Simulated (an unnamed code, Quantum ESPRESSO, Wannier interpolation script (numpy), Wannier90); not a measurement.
# Spin Hall response of LiAu, part 2 of 2

How well does LiAu turn a charge current into a spin current?

Quantum ESPRESSO and Wannier90; PBEsol, plane waves, spinors with spin–orbit coupling; Wannier interpolation.

So far. Step 2 (SCF on spinors): The run, held to time reversal, converged; its Fermi energy lies at 13.06 eV on this program's zero.

### Step 7. Check of the interpolation

Level of this step: PBEsol plane-wave DFT on spinors with spin-orbit coupling, PseudoDojo norm-conserving fully relativistic potentials; Wannier interpolation (Wannier90).

Before any sum the model is held against the path.

w.win

```
(the same file with)
geninterp = true
```

The run is started by

```console
$ OMP_NUM_THREADS=1 postw90.x w > geninterp.out
```

The program printed:

```text
[excerpt: banners, tables of k-points and intermediate centres left out]
                                    SYSTEM
                                    ------
                              Lattice Vectors (Ang)
                    a_1     3.083948   0.000000   0.000000
                    a_2     0.000000   3.083948   0.000000
                    a_3     0.000000   0.000000   3.083948
                   Unit Cell Volume:      29.33062  (Ang^3)
                        Reciprocal-Space Vectors (Ang^-1)
                    b_1     2.037384   0.000000   0.000000
                    b_2     0.000000   2.037384   0.000000
                    b_3     0.000000   0.000000   2.037384
 *----------------------------------------------------------------------------*
 |   Site       Fractional Coordinate          Cartesian Coordinate (Ang)     |
 +----------------------------------------------------------------------------+
 | li   1   0.00000   0.00000   0.00000   |    0.00000   0.00000   0.00000    |
 | au   1   0.50000   0.50000   0.50000   |    1.54197   1.54197   1.54197    |
 *----------------------------------------------------------------------------*
 *-------------------------------- POSTW90 -----------------------------------*
 |  Number of Wannier Functions               :                26             |
 |  Number of electrons per state             :                 1             |
 |  Scissor shift applied to conduction bands :             0.000             |
 |  Number of valence bands                   :       not defined             |
 |  Fermi energy (eV)                         :             0.000             |
 |  Output verbosity (1=low, 5=high)          :                 1             |
 |  Timing Level (1=low, 5=high)              :                 1             |
[... cut ...]
 |  Global interpolation k-points defined     :                 F             |
 *----------------------------------------------------------------------------*
 *----------------------------------------------------------------------------*
 *------------------------Generic Band Interpolation--------------------------*
 |  Compute Properties at given k-points      :                 T             |
 |  Calculate band gradients                  :                 F             |
 |  Write data into a single file             :                 T             |
 *----------------------------------------------------------------------------*
 *---------------------------------- K-MESH ----------------------------------*
 +----------------------------------------------------------------------------+
 |                    Distance to Nearest-Neighbour Shells                    |
 |                    ------------------------------------                    |
 |          Shell             Distance (Ang^-1)          Multiplicity         |
 |          -----             -----------------          ------------         |
 +----------------------------------------------------------------------------+
 | The b-vectors are chosen automatically                                     |
 | The following shells are used:                       1                     |
 +----------------------------------------------------------------------------+
 |                        Shell   # Nearest-Neighbours                        |
 |                        -----   --------------------                        |
 |                          1               6                                 |
 +----------------------------------------------------------------------------+
 | Completeness relation is fully satisfied [Eq. (B1), PRB 56, 12847 (1997)]  |
 +----------------------------------------------------------------------------+
 |                  b_k Vectors (Ang^-1) and Weights (Ang^2)                  |
 |                  ----------------------------------------                  |
 |            No.         b_k(x)      b_k(y)      b_k(z)        w_b           |
 |            ---        --------------------------------     --------        |
 +----------------------------------------------------------------------------+
 |                           b_k Directions (Ang^-1)                          |
 |                           -----------------------                          |
 |            No.           x           y           z                         |
 |            ---        --------------------------------                     |
 +----------------------------------------------------------------------------+
 Reading restart information from file w.chk :
 written on   at 20:49:37 ... done
 *---------------------------------------------------------------------------*
 |                      Generic Band Interpolation routines                  |
 *---------------------------------------------------------------------------*
 |                                All done.                                  |
 *---------------------------------------------------------------------------*
 *===========================================================================*
 *===========================================================================*
 All done: postw90 exiting
```

Wannier model against the run's bands. Electronic bands along the path, in eV, zero at the Fermi level; # counts the bands kept:

```tsv
point	#9	#10	#11	#12	#13	#14	#15	#16
Γ	-3.44	-3.44	-2.63	-2.63	6.03	6.03	7.15	7.15
halfway	-3.63	-3.63	-2.88	-2.88	3.40	3.40	8.83	8.83
X	-2.94	-2.94	-1.78	-1.78	-1.30	-1.30	13.37	13.37
halfway	-3.29	-3.29	-1.22	-1.22	-0.89	-0.89	6.87	6.87
M	-2.32	-2.32	-0.74	-0.74	0.09	0.09	1.50	1.50
halfway	-3.60	-3.60	-3.21	-3.21	3.47	3.47	6.07	6.07
Γ	-3.44	-3.44	-2.63	-2.63	6.03	6.03	7.15	7.15
halfway	-3.67	-3.67	-3.40	-3.40	4.91	4.91	5.42	5.42
R	-2.36	-2.36	2.84	2.84	4.68	4.68	4.68	4.68
halfway	-3.50	-3.50	-0.86	-0.86	0.54	0.54	8.20	8.20
X	-2.94	-2.94	-1.78	-1.78	-1.30	-1.30	13.37	13.37
```

The same for DFT:

```tsv
point	#9	#10	#11	#12	#13	#14	#15	#16
Γ	-3.44	-3.44	-2.63	-2.63	6.03	6.03	7.15	7.15
X	-2.94	-2.94	-1.78	-1.78	-1.31	-1.31	11.24	11.24
M	-2.32	-2.32	-0.74	-0.74	0.08	0.08	1.44	1.44
Γ	-3.44	-3.44	-2.63	-2.63	6.03	6.03	7.15	7.15
R	-2.37	-2.37	2.81	2.81	4.74	4.74	4.74	4.74
X	-2.94	-2.94	-1.78	-1.78	-1.31	-1.31	11.24	11.24
```

Read from the output:

| Property | Result |
| --- | --- |
| miss along the path near the Fermi energy, r.m.s. | 0.0244 eV |
| miss along the path near the Fermi energy, largest | 0.1115 eV |

### Step 8. Berry-phase sums

Now the model is summed over the zone. Several meshes show the convergence; the finer ones use the symmetry of the state to skip equivalent points.

A script takes Wannier90's subspace and gauge as they are, with no iterations of its own, and reads the exact spin matrices. Pairs of states closer than 0.02 eV are damped in the spin and orbital sums (the key broadening serves the optics alone). Meshes are rounded to multiples of the Wannier mesh, and the results are averaged over the point group, which imposes its zeros and equalities. The key l_leaves_out drops the listed p shells from the orbital operator. 

berry.in

```
seed = w
model = wannier90
reduce_mesh = true
fermi_energy = 13.05543
temperature = 300
threads = 2
electrons = 12
meshes = 30 30 30  70 70 70  100 100 100
outer_window = 5.01 47.68
frozen_window = 5.01 16.06
l_leaves_out = 2 4  # p shells of the metals
broadening = 0.2
```

The run is started by

```console
$ python berry.py berry.in
```

The program printed:

```text
Wannier interpolation of Berry-phase quantities

 bands 54, functions 26, k-points 125 (5 5 5), neighbours 6
 states in the outer window: 44 to 50; frozen: 12 to 14
 subspace: Omega_I = 21.2102 A^2 [...]; least singular value of the projections 2.48e-01; [...]; share on the trial orbitals 0.9886
 total spread 35.8327 A^2
   n      centre (A)                     spread (A^2)
   1    0.0000    0.0000    0.0000     1.7926
   2    0.0000    0.0000    0.0000     1.7926
   3    0.0000    0.0000    0.0000     1.3962
   4    0.0000    0.0000    0.0000     1.3962
   5    0.0000    0.0000    0.0000     1.3962
   6    0.0000    0.0000    0.0000     1.3962
[...]
sums are averaged over 96 operations of the point group (48 with time reversal)
 Fermi level of the model for 12 electrons at 300 K: 12.7748 eV (-281 meV from the typed one)
 model ready after 6 s

 anomalous Hall conductivity at the Fermi level (S/cm)
   mesh            T = 0: yz          zx          xy    |  T: yz          zx          xy       seconds   points summed
   30   30   30          0.0         0.0         0.0  |         0.0         0.0         0.0      15.5     27000
   70   70   70          0.0         0.0         0.0  |         0.0         0.0         0.0       8.6     15000
  100  100  100          0.0         0.0         0.0  |         0.0         0.0         0.0      20.3     35750
 mesh 30 30 30: spin Hall z:xy x:yz y:zx     531.9     531.9     531.9; orbital    -604.1    -604.1    -604.1; Nernst   0.000   0.000   0.000
 mesh 70 70 70: spin Hall z:xy x:yz y:zx     533.6     533.6     533.6; orbital    -606.0    -606.0    -606.0; Nernst   0.000   0.000   0.000
 mesh 100 100 100: spin Hall z:xy x:yz y:zx     533.3     533.3     533.3; orbital    -606.0    -606.0    -606.0; Nernst   0.000   0.000   0.000
 largest part removed by the averaging on the shifted mesh 30 30 30 (noise of model and mesh): ahc 0, shc 3, ohc 4

 at the Fermi level, T = 300 K: states below 12.000, density of states 0.445 /eV a cell
[...]
plasma energies xx yy zz (eV):    7.369    7.369    7.369
[...]
spin Hall conductivity ((hbar/e) S/cm); rows current, columns field
   x         0.0        0.0        0.0
             0.0        0.0      533.3
             0.0     -533.3        0.0
   y         0.0        0.0     -533.3
             0.0        0.0        0.0
           533.3        0.0        0.0
   z         0.0      533.3        0.0
          -533.3        0.0        0.0
             0.0        0.0        0.0
 orbital (atom-centred) Hall conductivity ((hbar/e) S/cm); rows current, columns field
   x         0.0        0.0        0.0
             0.0        0.0     -606.0
             0.0      606.0        0.0
   y         0.0        0.0      606.0
             0.0        0.0        0.0
          -606.0        0.0        0.0
   z         0.0     -606.0        0.0
           606.0        0.0        0.0
             0.0        0.0        0.0
[...]
done after 50 s
```

It took 51 s on 2 threads; peak memory 0.38 GiB.

The model's Fermi energy had to move by over 0.25 eV to hold the electrons, so its sums are not taken as properties.

This step gave:

```
least singular value of the projections            : 0.2483
miss along the path near the Fermi energy, r.m.s.  : 0.0244 eV
miss along the path near the Fermi energy, largest : 0.1115 eV
```

### Step 9. Spin Hall conductivity by postw90

postw90 gives one component by its own formula, as a check of size and sign.

w.win

```
(the same file with)
berry = true
berry_task = shc
shc_method = qiao
berry_kmesh = 20 20 20
shc_alpha = 1
shc_beta = 2
shc_gamma = 3
kubo_adpt_smr = false
kubo_smr_fixed_en_width = 0.02
fermi_energy_min = 12.0554
fermi_energy_max = 14.0554
fermi_energy_step = 0.1
```

The run is started by

```console
$ OMP_NUM_THREADS=1 mpirun -n 2 postw90.x w > shc.out
```

The program printed:

```text
[excerpt: banners, tables of k-points and intermediate centres left out]
                                    SYSTEM
                                    ------
                              Lattice Vectors (Ang)
                    a_1     3.083948   0.000000   0.000000
                    a_2     0.000000   3.083948   0.000000
                    a_3     0.000000   0.000000   3.083948
                   Unit Cell Volume:      29.33062  (Ang^3)
                        Reciprocal-Space Vectors (Ang^-1)
                    b_1     2.037384   0.000000   0.000000
                    b_2     0.000000   2.037384   0.000000
                    b_3     0.000000   0.000000   2.037384
 *----------------------------------------------------------------------------*
 |   Site       Fractional Coordinate          Cartesian Coordinate (Ang)     |
 +----------------------------------------------------------------------------+
 | li   1   0.00000   0.00000   0.00000   |    0.00000   0.00000   0.00000    |
 | au   1   0.50000   0.50000   0.50000   |    1.54197   1.54197   1.54197    |
 *----------------------------------------------------------------------------*
 *-------------------------------- POSTW90 -----------------------------------*
 |  Number of Wannier Functions               :                26             |
 |  Number of electrons per state             :                 1             |
 |  Scissor shift applied to conduction bands :             0.000             |
 |  Number of valence bands                   :       not defined             |
 |  Fermi energy     :      21 steps from   12.055 to   14.055 eV             |
 |  Output verbosity (1=low, 5=high)          :                 1             |
 |  Timing Level (1=low, 5=high)              :                 1             |
[... cut ...]
 +----------------------------------------------------------------------------+
 | Completeness relation is fully satisfied [Eq. (B1), PRB 56, 12847 (1997)]  |
 +----------------------------------------------------------------------------+
 |                  b_k Vectors (Ang^-1) and Weights (Ang^2)                  |
 |                  ----------------------------------------                  |
 |            No.         b_k(x)      b_k(y)      b_k(z)        w_b           |
 |            ---        --------------------------------     --------        |
 +----------------------------------------------------------------------------+
 |                           b_k Directions (Ang^-1)                          |
 |                           -----------------------                          |
 |            No.           x           y           z                         |
 |            ---        --------------------------------                     |
 +----------------------------------------------------------------------------+
 Reading restart information from file w.chk :
 written on   at 20:49:37 ... done
 Reading overlaps from w.mmn in get_AA_R
 Reading spin matrices from w.spn in get_SS_R : Created
 Reading spin matrices from w.spn in get_SHC_R : Created
 Reading overlaps from w.mmn in get_SHC_R
 Properties calculated in module  b e r r y
   * Spin Hall Conductivity
     Qiao's SHC (Phys.Rev.B 98.214402)
     Fermi energy scan
 Calculation started
   k-points       wall      diff
 Interpolation grid: 20 20 20
 Using fixed smearing
       fixed smearing width    0.020 eV
 Output data files related to Spin Hall conductivity:
   * w-shc-fermiscan.dat
 All done: postw90 exiting
```

T = 0 K, mesh [20, 20, 20]. Spin Hall conductivity, z:xy against shift of the Fermi energy, zero at the Fermi energy typed for the model:

```tsv
shift of the Fermi energy (eV)	spin Hall conductivity, z:xy ((hbar/e) S/cm)
-1.000	419
-0.900	494
-0.800	440
-0.700	511
-0.600	530
-0.500	499
-0.400	528
-0.300	511
-0.200	474
-0.100	511
0.000	461
0.100	427
0.200	389
0.300	381
0.400	362
0.500	312
0.600	318
0.700	306
0.800	278
0.900	276
1.000	200
```

The scan is centred on the Fermi energy typed for the model. At zero temperature and on this coarse mesh it is a rough check.

### Step 10. What came out

```json
{
  "Hall conductivities": "none obtained"
}
```

**Reading.** No Hall value is taken from this chain: the model's Fermi energy moved too far, as told above.

[Logs and program files are shortened in this print: banners, set-up blocks, solver, clock and traceback lines can be left out without a mark of their own.]

[Logs are printed without paths, hosts, clocks, repeated set-up lines and the standing remarks that a program may print on its own settings, such as how far it seeks lower states.]

[Hosts, paths, dates, database ids (printed as entryN), source tags and the programs' standing remarks are cut or masked in the printed files.]

[Where a cell is said to come from a database of computed structures, the database is the Materials Project.]

[Lattice constants of own cells that a recipe calls measured were typed without a cited source.]

[This study's Quantum ESPRESSO runs used version 7.5.]
